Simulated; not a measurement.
# How settings change the result for CsCl-type VRu, displaced supercell (54 atoms), part 2 of 2

One fixed geometry of CsCl-type VRu, displaced supercell (54 atoms) is solved on a ladder of settings. A setting counts as converged where the r.m.s. difference of forces stays under 1 % of the r.m.s. force.

Kohn-Sham DFT, PBE, PAW (set soft_2), plane waves.

So far. Step 3 (Cutoff 350 eV): Forces differ from the reference by 1.6 meV/Å r.m.s., 0.30 % of their size, within a tolerance of 1 %; the energy by +12 meV/atom.

## (4) Functional RPBE

This functional strengthens the gradient correction of exchange, which tends to weaken binding against PBE.

This step: Kohn-Sham DFT, RPBE, PAW (set soft_2), plane waves.

input.yaml reads:

```yaml
crystal:
  lattice:
    - [8.8803, 0.0, 0.0]
    - [0.0, 8.8803, 0.0]
    - [0.0, 0.0, 8.8803]
  atoms:
    [... the 54 atom lines of step 2 ...]
magnetization:
  spin_polarized: true
kpoints:
  mp_grid: { grid: [2, 2, 2] }
hamiltonian:
  xc: rpbe
scf:
  occupations: { method: cold, width: 0.15 }
  lower_state_search: "off"
output:
  forces: true
  stress: true
  populations: true
  dos:
    method: { smearing: { sigma: 0.15 } }
    de: 0.1
    projected: { site_lists: { Ru: [Ru], V: [V] } }
  eigenvalues: true
```

Launch:

```console
$ dft run input.yaml --threads 4 --pin off --max-ram 8192MiB --backend cpu --events-out ev --progress --plain --runs-dir out
```

Numbers of over 12 decimals in the logs are rounded to 6 here.

Log:

```text
[...]
Crystal: 54 atoms, lattice volume = 700.298 Å³
Basis set: ecut = 420 eV, 13613 PW (Γ), exchange–correlation on 120×120×120 points (8 copies of the dense FFT grid, shifted against one another)
Bands: 486, of which v1, the nominal top of the filled ones, is band 392 counted from 1 (391 counted from 0)
Symmetry: 1 space group operations
[...]
k-points: 8
[...]
Starting moments: Σ|m| = 27 μB on 27 of 54 sites
[...]
SCF iter   1: F=—  HF=-237723.276243 eV  |F-HF|=—  |Δ(HF+E_count)|=         —  Δρ=8.83e-2 (↑8.46e-2 ↓8.83e-2)  dr2=2.64e2  dr2_m=4.12e0  M=14.889 μB ∫|m|=18.879 μB  β_m=0.30  ethr=3.10e-3  ⟨swp⟩=4.9  Hψ=22581  notcnv=0
[...]
SCF iter  66: F=-237684.153029 eV  HF=-237684.153029 eV  |F-HF|=7.65e-8  |Δ(HF+E_count)|=   2.21e-9  S|Δr|=    0.00e0  Δρ=1.15e-6 (↑1.15e-6 ↓1.05e-6)  dr2=7.90e-8  dr2_m=6.31e-10  M=0.002 μB ∫|m|=0.003 μB  ethr=1.04e-12  ⟨swp⟩=1.0  Hψ=18286  notcnv=0
SCF 1 converged in 66 iterations: F = -237684.153029 eV  dr2 = 7.90e-8
[...]
SCF converged after 66 iterations
Magnetization: 0.0025 μB (391.5012 up, 391.4988 down)
Absolute magnetization: 0.0029 μB (∫|ρ↑−ρ↓|, with the PAW one-centre terms)
[...]
Per-site moments (μB) at R_I (Å): [(0.000104029, 1.014408), (-4.30641705615775e-6, 0.995449), (8.202803788054765e-5, 1.023339), (-2.310781098555189e-6, 1.029071), (3.432965544050848e-5, 1.019563), [...]
Free energy (F): -237684.153029 eV
[...]
Internal energy: -237683.995606 eV  (E = F + TS)
E sigma→0 (E₀):  -237684.100555 eV
Entropy (-TS):   -0.157423 eV (-2.915 meV/atom)
Fermi energy:    21.836419 eV
[...]
--- Forces (eV/Å), atoms counted from 1 ---
  atom   1  V      0.52198138     0.44112618     0.00044551
  atom   2  Ru     0.39805473    -0.70780299    -0.43698769
  atom   3  V     -0.27089232     0.55263070    -0.18891504
  atom   4  Ru     0.23388351    -0.28284889    -0.24833415
  atom   5  V      0.30224195    -0.56406774     0.14546282
  atom   6  Ru     0.23234658     0.71898555     0.11123106
  atom   7  V      0.01314466     0.18082235     0.04710994
  atom   8  Ru     0.53818577     0.38782450    -0.45196365
  atom   9  V     -0.71683038    -0.05023041     0.72258689
  atom  10  Ru    -0.23444330    -0.07193523     0.97396344
  atom  11  V      0.04046582     0.77902988    -0.25941523
  atom  12  Ru    -0.23259744     0.00243974    -0.27931464
  atom  13  V     -0.09273525     0.07941987     0.02155698
  atom  14  Ru    -0.70895312     0.42573107    -0.09838289
[...]
atom  53  V     -0.00240677     0.12999132    -0.63663672
  atom  54  Ru     0.50535601     0.17362912    -0.50469660
  max |Σ_I F_I| component: 2.18e-5 eV/Å
--- Stress (GPa, compression-positive) ---
       19.171649      -0.119401      -0.012358
       -0.119401      18.948965      -0.061573
       -0.012358      -0.061573      18.088164
  P = ⅓ Tr σ = 18.7363 GPa (187.363 kbar)
--- Band table (eV; the first three rows and the last of 16) ---
[...]
--- Löwdin populations: 54 sites ---
  site symbol       q [e]    m [muB]
     0      V     12.6436     0.0001
     1     Ru     16.1189    -0.0000
     2      V     12.6436     0.0001
[...]
53     Ru     16.1235    -0.0000
  spilling = 0.008262 (of n_electrons = 783.000000)
```

Run time: 11 min. Hardware: 4 threads of Intel Xeon Platinum 8259CL at 2.50GHz (Skylake/Cascade Lake), shared host; peak memory 5.6 GiB.

Forces differ from the reference by 16 meV/Å r.m.s., 3.0 % of their size; the pressure by +4.7 GPa.

## (5) Γ point alone

Γ alone is the cheapest sampling; it is sound only if the cell is large enough.

This step: Kohn-Sham DFT, PBE, PAW (set soft_2), plane waves.

input.yaml, the sections that differ from step 4:

```yaml
kpoints:
  mp_grid: { grid: [1, 1, 1] }
hamiltonian:
  xc: pbe
output:
  forces: true
  stress: true
  populations: true
  dos:
    method: { smearing: { sigma: 0.08 } }
    de: 0.1
    projected: { site_lists: { Ru: [Ru], V: [V] } }
  eigenvalues: true
# crystal, magnetization, scf: as in step 4
```

Log:

```text
[...]
Crystal: 54 atoms, lattice volume = 700.298 Å³
Basis set: ecut = 420 eV, 13613 PW (Γ), exchange–correlation on 120×120×120 points (8 copies of the dense FFT grid, shifted against one another)
Bands: 486, of which v1, the nominal top of the filled ones, is band 392 counted from 1 (391 counted from 0)
Symmetry: 1 space group operations
[...]
k-points: 1
[...]
Starting moments: Σ|m| = 27 μB on 27 of 54 sites
[...]
SCF iter   1: F=—  HF=-237415.200780 eV  |F-HF|=—  |Δ(HF+E_count)|=         —  Δρ=8.58e-2 (↑8.58e-2 ↓8.29e-2)  dr2=2.47e2  dr2_m=4.08e0  M=14.734 μB ∫|m|=20.687 μB  β_m=0.30  ethr=3.10e-3  ⟨swp⟩=4.0  Hψ=2740  notcnv=0
[...]
SCF iter  23: F=-237375.566570 eV  HF=-237375.566570 eV  |F-HF|=2.01e-8  |Δ(HF+E_count)|=   4.42e-9  S|Δr|=    0.00e0  Δρ=2.05e-6 (↑2.05e-6 ↓1.18e-6)  dr2=3.32e-8  dr2_m=1.30e-8  M=14.672 μB ∫|m|=20.844 μB  ethr=1.28e-11  ⟨swp⟩=8.0  Hψ=3021  notcnv=0
SCF 1 converged in 23 iterations: F = -237375.566570 eV  dr2 = 3.32e-8
[...]
SCF converged after 23 iterations
Magnetization: 14.6720 μB (398.8360 up, 384.1640 down)
Absolute magnetization: 20.8483 μB (∫|ρ↑−ρ↓|, with the PAW one-centre terms)
[...]
Per-site moments (μB) at R_I (Å): [(0.631153, 1.014408), (-0.108483, 0.995449), (0.612792, 1.023339), (-0.095713, 1.029071), (0.465997, 1.019563), [...]
Free energy (F): -237375.566570 eV
[...]
Internal energy: -237375.518509 eV  (E = F + TS)
E sigma→0 (E₀):  -237375.550550 eV
Entropy (-TS):   -0.048061 eV (-0.890 meV/atom)
Fermi energy:    21.519450 eV
[...]
--- Forces (eV/Å), atoms counted from 1 ---
  atom   1  V      0.51607826     0.55767939     0.03818436
  atom   2  Ru     0.42049253    -0.98549524    -0.65911377
  atom   3  V     -0.12490239     0.46700182    -0.18485723
  atom   4  Ru     0.13195290    -0.54476754    -0.23224860
  atom   5  V      0.11753891    -0.50489322     0.08714006
  atom   6  Ru     0.26371747     0.77408997     0.02204479
  atom   7  V      0.08450954     0.31987555     0.24726821
  atom   8  Ru     0.70932325     0.41494832    -0.32093189
  atom   9  V     -0.36314979     0.02793467     0.68765329
  atom  10  Ru    -0.17648770    -0.20102501     1.35866601
  atom  11  V      0.23077749     0.91046964    -0.39623176
  atom  12  Ru    -0.44277042    -0.15394313    -0.09896278
  atom  13  V      0.07249116     0.15612929    -0.19496591
  atom  14  Ru    -0.97002594     0.58264614    -0.10589067
[...]
atom  53  V      0.06577093    -0.10676732    -0.63800371
  atom  54  Ru     0.32487515    -0.17864183    -0.50877247
  max |Σ_I F_I| component: 4.80e-6 eV/Å
--- Stress (GPa, compression-positive) ---
       14.744012       0.068201       0.004543
        0.068201      15.318796      -0.120395
        0.004543      -0.120395      14.050948
  P = ⅓ Tr σ = 14.7046 GPa (147.046 kbar)
--- Band table (eV) ---
[...]
--- Löwdin populations: 54 sites ---
  site symbol       q [e]    m [muB]
     0      V     12.5857     0.7800
     1     Ru     16.2048    -0.1485
     2      V     12.5908     0.7508
[...]
53     Ru     16.2136    -0.1408
  spilling = 0.007250 (of n_electrons = 783.000000)
```

It took 33 s on 4 threads; peak memory 2.1 GiB; 2.1 min of CPU time.

Forces differ from the reference by 176 meV/Å r.m.s., 32 % of their size; the energy by -121 meV/atom and the pressure by +0.62 GPa. The magnetic state differs (moment 14.7 against 0.0 μB, single sites by up to 0.7 μB), so this needn't be the setting's effect alone.

## (6) All settings compared

Each row is set against the plane-wave reference (Kohn-Sham DFT, PBE, PAW (set soft_2), plane waves; r.m.s. force component 0.541 eV/Å). Energies are set beside the reference only for runs with its functional, potentials and electron count. The program adds a Pulay correction for the finite basis to its stress, so pressure follows the cutoff otherwise than in a code without one. Times are for 4 threads of Intel Xeon Platinum 8259CL at 2.50GHz (Skylake/Cascade Lake), shared host. The reference's time includes grids, which some other runs skip.

| run | Δ force, r.m.s. (meV/Å) | share of r.m.s. force (%) | Δ energy (meV/atom) | Δ pressure (GPa) | cycles | time | host memory (GiB) |
| --- | --- | --- | --- | --- | --- | --- | --- |
| reference | - | - | - | - | 54 | 9.7 min | 5.5 |
| cutoff 350 eV | 1.64 | 0.303 | 12.0 | 0.0035 | 53 | 7.4 min | 6.0 |
| functional RPBE | 16.0 | 2.96 | - | 4.66 | 66 | 11 min | 5.6 |
| Γ point alone † | 176 | 32.4 | -121 | 0.624 | 23 | 33 s | 2.1 |

† The run ended on another magnetic state or by a fallback minimiser, so its differences needn't be the setting's alone.

## (7) What the reference run shows

With the settings judged, the reference run is read for its physics.

Length of the force by element:

| element | coordination | atoms | mean length of the force (eV/Å) | spread | least | most |
| --- | --- | --- | --- | --- | --- | --- |
| Ru | all | 27 | 0.913 | 0.335 | 0.297 | 1.55 |
| V | all | 27 | 0.823 | 0.367 | 0.116 | 1.80 |

Density of states as counts of states in windows of 0.5 eV (from the Fermi level), total and the larger projections:

| from (eV) | to (eV) | total up | total down | Ru d | V d | Ru s | V s |
| --- | --- | --- | --- | --- | --- | --- | --- |
| -10 | -8.5 | 0.0 | 0.0 | 0.0 | 0.0 | 0.0 | 0.0 |
| -8.5 | -8 | 0.1 | 0.1 | 0.0 | 0.0 | 0.1 | 0.1 |
| -8 | -7.5 | 0.5 | 0.5 | 0.0 | 0.0 | 0.5 | 0.4 |
| -7.5 | -7 | 1.0 | 1.0 | 0.0 | 0.0 | 1.1 | 0.8 |
| -7 | -6.5 | 1.2 | 1.2 | 0.1 | 0.0 | 1.3 | 0.9 |
| -6.5 | -6 | 1.7 | 1.7 | 0.9 | 0.2 | 1.4 | 1.0 |
| -6 | -5.5 | 9.9 | 9.9 | 9.6 | 3.5 | 3.6 | 2.8 |
| -5.5 | -5 | 17.0 | 17.0 | 19.9 | 6.6 | 4.1 | 3.1 |
| -5 | -4.5 | 19.2 | 19.2 | 24.1 | 9.4 | 2.3 | 2.1 |
| -4.5 | -4 | 18.7 | 18.7 | 27.4 | 7.7 | 0.7 | 0.8 |
| -4 | -3.5 | 18.6 | 18.6 | 26.6 | 9.3 | 0.4 | 0.6 |
| -3.5 | -3 | 12.9 | 12.9 | 16.0 | 8.4 | 0.7 | 0.4 |
| -3 | -2.5 | 23.0 | 23.0 | 28.9 | 13.4 | 1.4 | 0.8 |
| -2.5 | -2 | 17.1 | 17.1 | 20.1 | 9.0 | 2.2 | 1.7 |
| -2 | -1.5 | 13.0 | 13.0 | 13.2 | 8.6 | 1.5 | 1.7 |
| -1.5 | -1 | 4.5 | 4.5 | 2.6 | 4.5 | 0.1 | 1.2 |
| -1 | -0.5 | 4.6 | 4.6 | 2.1 | 5.4 | 0.0 | 1.0 |
| -0.5 | 0 | 12.5 | 12.5 | 5.5 | 17.9 | 0.1 | 0.3 |
| 0 | 0.5 | 25.5 | 25.5 | 16.8 | 33.1 | 0.3 | 0.3 |
| 0.5 | 1 | 29.9 | 29.9 | 19.6 | 37.8 | 0.7 | 0.2 |

The stored curve holds about 351 of the 783 electrons; the rest, give or take the few that broadening carries across the Fermi level, lie in deeper levels below its range.

The levels nearest the highest filled one (over half full), pooled over k-points and spins:

| level less the highest filled one (eV) | occupation |
| --- | --- |
| -0.0011 | 0.514 |
| -0.0011 | 0.514 |
| -1.0e-4 | 0.509 |
| -1.0e-4 | 0.509 |
| 0 | 0.508 |
| 0 | 0.508 |
| 0.0049 | 0.484 |
| 0.0049 | 0.484 |
| 0.0088 | 0.465 |
| 0.0089 | 0.465 |
| 0.0102 | 0.458 |
| 0.0103 | 0.458 |

Electrostatic potential energy in the ac plane at fractional y = 0.000, with atoms of V within 0.2 Å of it. With pseudopotentials it is smooth inside the atoms' cores, unlike the true potential.

Values in eV, 13 rows by 16 columns, each cell a mean:
```
-7  4 20 17 -3 -7 -2 18 20  1 -7 -7 13 22 12 -7
15 20 21 21 18 15 19 22 22 19 13 16 21 22 21 17
16 20 21 21 18 14 18 21 22 20 16 18 22 22 21 17
-7  5 21 18 -3 -7 -4 17 20  2 -7 -5 15 22 12 -7
-6  0 20 17 -6 -5 -7 15 18 -4 -5 -8 12 21  8 -8
 6 17 22 22 14  7 13 21 21 14  4  9 20 22 19  8
20 21 22 22 21 20 21 22 22 22 21 21 22 21 22 21
-4  7 21 19  3 -4  5 20 22 16  2  3 17 22 18  2
-4 -6 17 14 -8 -3 -7 17 21  1 -6 -7  4 21 12 -9
-3  8 21 19  4 -3  7 20 21 10 -6 -5 12 21 18  3
20 22 22 22 21 20 21 22 22 21 18 19 21 21 21 21
 7 17 22 21 12  5 13 21 22 17  9 12 20 22 19  9
-6  0 20 15 -7 -5 -6 17 19 -1 -6 -8 11 21  8 -8
```
Columns run along a (8.9 Å; values clipped at the 3rd and 97th percentile), rows up along c (8.9 Å). Atoms in or near the plane, at fractional coordinates: V at (0.00, 0.00), V at (0.01, 0.34), V at (0.00, 0.67), V at (0.33, 0.00), V at (0.33, 0.34), V at (0.33, 0.67), V at (0.66, 0.99), V at (0.67, 0.32), V at (0.66, 0.66).

Valence density in the ac plane at fractional y = 0.000, with atoms of V within 0.2 Å of it. It is the smooth field of the valence electrons, not physical close to the nuclei.

Ten even steps from '0' (0 e/Å³) to '9' (15 e/Å³), each cell a mean:
```
7300000464000003761000015
1000000010000000210000001
0000000000000000000000000
0000000000000000000000000
0000000000000000000000000
0000000000000000000000000
4100000253000001320000003
9400000597100004971000027
7300000364100003751000015
1000000010000000110000001
0000000000000000000000000
0000000000000000000000000
0000000000000000000000000
0000000000000000000000000
4200000342000000221000002
9610001696100002783000015
6400000464000002783000003
1000000010000000221000000
0000000000000000000000000
0000000000000000000000000
0000000000000000000000000
0000000000000000000000000
4200000243000001320000003
9400001696100004972000027
```
Columns run along a (8.9 Å), rows up along c (8.9 Å). Atoms in or near the plane, at fractional coordinates: V at (0.00, 0.00), V at (0.01, 0.34), V at (0.00, 0.67), V at (0.33, 0.00), V at (0.33, 0.34), V at (0.33, 0.67), V at (0.66, 0.99), V at (0.67, 0.32), V at (0.66, 0.66).

Within 0.4 eV of the Fermi level the largest share is V d (69 % of the projected weight).

## (8) Local order

These statistics describe the geometry on which the runs were made.

Density 9.73 g/cm³, 12.97 Å³ an atom.

g(r), total and by pair (bins of 0.1 Å):

| r (Å) | total | Ru-Ru | Ru-V | V-V |
| --- | --- | --- | --- | --- |
| 2.25 | 0.00 | 0.00 | 0.00 | 0.00 |
| 2.35 | 0.14 | 0.00 | 0.27 | 0.00 |
| 2.45 | 2.15 | 0.00 | 4.29 | 0.00 |
| 2.55 | 6.45 | 0.00 | 12.90 | 0.00 |
| 2.65 | 3.68 | 0.00 | 7.35 | 0.00 |
| 2.75 | 0.25 | 0.20 | 0.30 | 0.20 |
| 2.85 | 1.40 | 2.98 | 0.00 | 2.61 |
| 2.95 | 3.39 | 6.01 | 0.00 | 7.56 |
| 3.05 | 1.86 | 4.14 | 0.00 | 3.30 |
| 3.15 | 0.31 | 0.78 | 0.00 | 0.47 |
| 3.25 | 0.00 | 0.00 | 0.00 | 0.00 |
| 3.35 | 0.00 | 0.00 | 0.00 | 0.00 |
| 3.45 | 0.00 | 0.00 | 0.00 | 0.00 |
| 3.55 | 0.00 | 0.00 | 0.00 | 0.00 |
| 3.65 | 0.00 | 0.00 | 0.00 | 0.00 |
| 3.75 | 0.00 | 0.00 | 0.00 | 0.00 |
| 3.85 | 0.00 | 0.00 | 0.00 | 0.00 |
| 3.95 | 0.00 | 0.00 | 0.00 | 0.00 |
| 4.05 | 0.86 | 1.85 | 0.00 | 1.58 |
| 4.15 | 3.37 | 6.46 | 0.00 | 7.01 |
| 4.25 | 2.42 | 5.10 | 0.00 | 4.58 |
| 4.35 | 0.41 | 0.65 | 0.00 | 0.98 |
| 4.45 | 0.02 | 0.08 | 0.00 | 0.00 |
| 4.55 | 0.00 | 0.00 | 0.00 | 0.00 |
| 4.65 | 0.09 | 0.00 | 0.17 | 0.00 |
| 4.75 | 0.61 | 0.00 | 1.21 | 0.00 |
| 4.85 | 4.20 | 0.00 | 8.39 | 0.00 |
| 4.95 | 4.16 | 0.12 | 8.11 | 0.31 |
| 5.05 | 2.43 | 2.45 | 2.59 | 2.09 |
| 5.15 | 1.43 | 2.66 | 0.09 | 2.88 |
| 5.25 | 0.47 | 1.00 | 0.00 | 0.89 |
| 5.35 | 0.04 | 0.05 | 0.00 | 0.11 |
| 5.45 | 0.00 | 0.00 | 0.00 | 0.00 |
| 5.55 | 0.00 | 0.00 | 0.00 | 0.00 |
| 5.65 | 0.00 | 0.00 | 0.00 | 0.00 |
| 5.75 | 0.12 | 0.28 | 0.00 | 0.18 |
| 5.85 | 0.52 | 1.07 | 0.00 | 1.03 |
| 5.95 | 0.85 | 1.56 | 0.00 | 1.86 |
| 6.05 | 0.26 | 0.59 | 0.00 | 0.46 |
| 6.15 | 0.01 | 0.04 | 0.00 | 0.00 |
| 6.25 | 0.11 | 0.00 | 0.21 | 0.00 |
| 6.35 | 1.37 | 0.04 | 2.70 | 0.04 |
| 6.45 | 3.40 | 0.62 | 6.10 | 0.77 |
| 6.55 | 3.27 | 4.06 | 2.63 | 3.77 |

Neighbours by pair of elements; one cutoff, the widest of the pairs' first minima of g(r), serves all pairs of this metal (cutoffs were set anew for this text, so counts can differ from the run's own analysis):

| pair A-B | cutoff (Å) | bonds | mean length (Å) | spread (Å) | shortest (Å) | B about A | A about B |
| --- | --- | --- | --- | --- | --- | --- | --- |
| Ru-Ru | 3.33 | 81 | 2.96 | 0.081 | 2.78 | 6 | 6 |
| Ru-V | 3.33 | 216 | 2.57 | 0.07 | 2.38 | 8 | 8 |
| V-V | 3.33 | 81 | 2.96 | 0.072 | 2.79 | 6 | 6 |

How many atoms have how many bonded neighbours:

| element | mean | 14 |
| --- | --- | --- |
| Ru | 14 | 27 |
| V | 14 | 27 |

For some of the pairs, g(r) has its first main peak near 2.95 Å (Ru-Ru), 2.56 Å (Ru-V) and 2.96 Å (V-V). Counting bonds as in the table, all Ru atoms have 14 and all V atoms have 14 bonded neighbours.

Local excerpt of 15 atoms (numbers count through the whole input) about V27, which bears the longest force; x, y, z are measured from there.

| atom | x | y | z | distance (Å) | bonds | Fx | Fy | Fz (eV/Å) |
| --- | --- | --- | --- | --- | --- | --- | --- | --- |
| V27 | 0.00 | 0.00 | 0.00 | 0.00 | 14 | 0.69 | -1.13 | -1.22 |
| Ru28 | 1.48 | 1.24 | 1.38 | 2.38 | 14 | 0.91 | 1.24 | -0.22 |
| Ru10 | -1.48 | 1.35 | 1.34 | 2.41 | 14 | -0.23 | -0.07 | 0.95 |
| Ru8 | -1.49 | 1.32 | -1.56 | 2.53 | 14 | 0.52 | 0.38 | -0.44 |
| Ru4 | -1.50 | -1.56 | 1.43 | 2.59 | 14 | 0.22 | -0.27 | -0.24 |
| Ru2 | -1.51 | -1.53 | -1.50 | 2.62 | 14 | 0.39 | -0.68 | -0.42 |
| Ru22 | 1.52 | -1.58 | 1.47 | 2.64 | 14 | -0.15 | -0.68 | -1.04 |
| Ru26 | 1.61 | 1.40 | -1.58 | 2.66 | 14 | -1.04 | -0.49 | 0.18 |
| Ru20 | 1.45 | -1.65 | -1.55 | 2.69 | 14 | -0.23 | 0.62 | 0.19 |
| V33 | -0.01 | 2.81 | -0.09 | 2.81 | 14 | 0.55 | -0.40 | -0.05 |
| V29 | 0.08 | -0.10 | 2.86 | 2.87 | 14 | -0.87 | -0.14 | 0.37 |
| V9 | -2.93 | -0.13 | -0.14 | 2.93 | 14 | -0.70 | -0.05 | 0.70 |
| V21 | -0.03 | -3.03 | -0.06 | 3.03 | 14 | 0.19 | 0.01 | -0.12 |
| V45 | 3.05 | -0.26 | -0.19 | 3.07 | 14 | -0.63 | 0.70 | 0.71 |
| V25 | -0.05 | -0.22 | -3.10 | 3.10 | 14 | 0.56 | 0.54 | 0.44 |

The column of bonds counts only the pairs Ru-Ru within 3.33 Å, Ru-V within 3.33 Å, V-V within 3.33 Å; other neighbours, such as metal atoms beside each other in a compound, aren't counted, and periodic images can show an atom twice.

## (9) What came out

* free energy per atom: -4395.7232 eV/atom
* density: 9.732 g/cm³
* pressure: 14.08 GPa
* r.m.s. force component: 0.5413 eV/Å
* wall time of the 4 DFT runs: 29 min

In words: No finished run tests a higher cutoff or a denser k-mesh on its own, so convergence there is open, and in a cell without a clear gap sampling can be the largest error. Of the numerical variants, cutoff 350 eV (0.30 %) stays within 1 % of the reference. Γ point alone (32 %) can't be judged, since the magnetic state or the way of reaching it differed too. The change to functional RPBE moves the forces by 16 meV/Å r.m.s. (3.0 %).

182 levels are partly filled, by over 2 % (on the run's k-points), as in a metal. Counting bonds as in the table, all Ru atoms have 14 and all V atoms have 14 bonded neighbours.

What to keep in mind: In the spin-polarised runs the search for a state of lower energy was switched off. The geometry starts from published positions, was displaced at random and isn't relaxed at this level: its force components are 0.54 eV/Å r.m.s. The run was spin polarised, started with 27 parallel moments, ending at 0.0 μB in the cell; the starting moments vanished. The pressure of 14 GPa shows the cell to be compressed for this functional.

[Logs are printed without paths, hosts, clocks, repeated set-up lines and the standing remarks that a program may print on its own settings, such as how far it seeks lower states.]

[Hosts, paths, dates, database ids (printed as entryN), source tags and the programs' standing remarks are cut or masked in the printed files.]
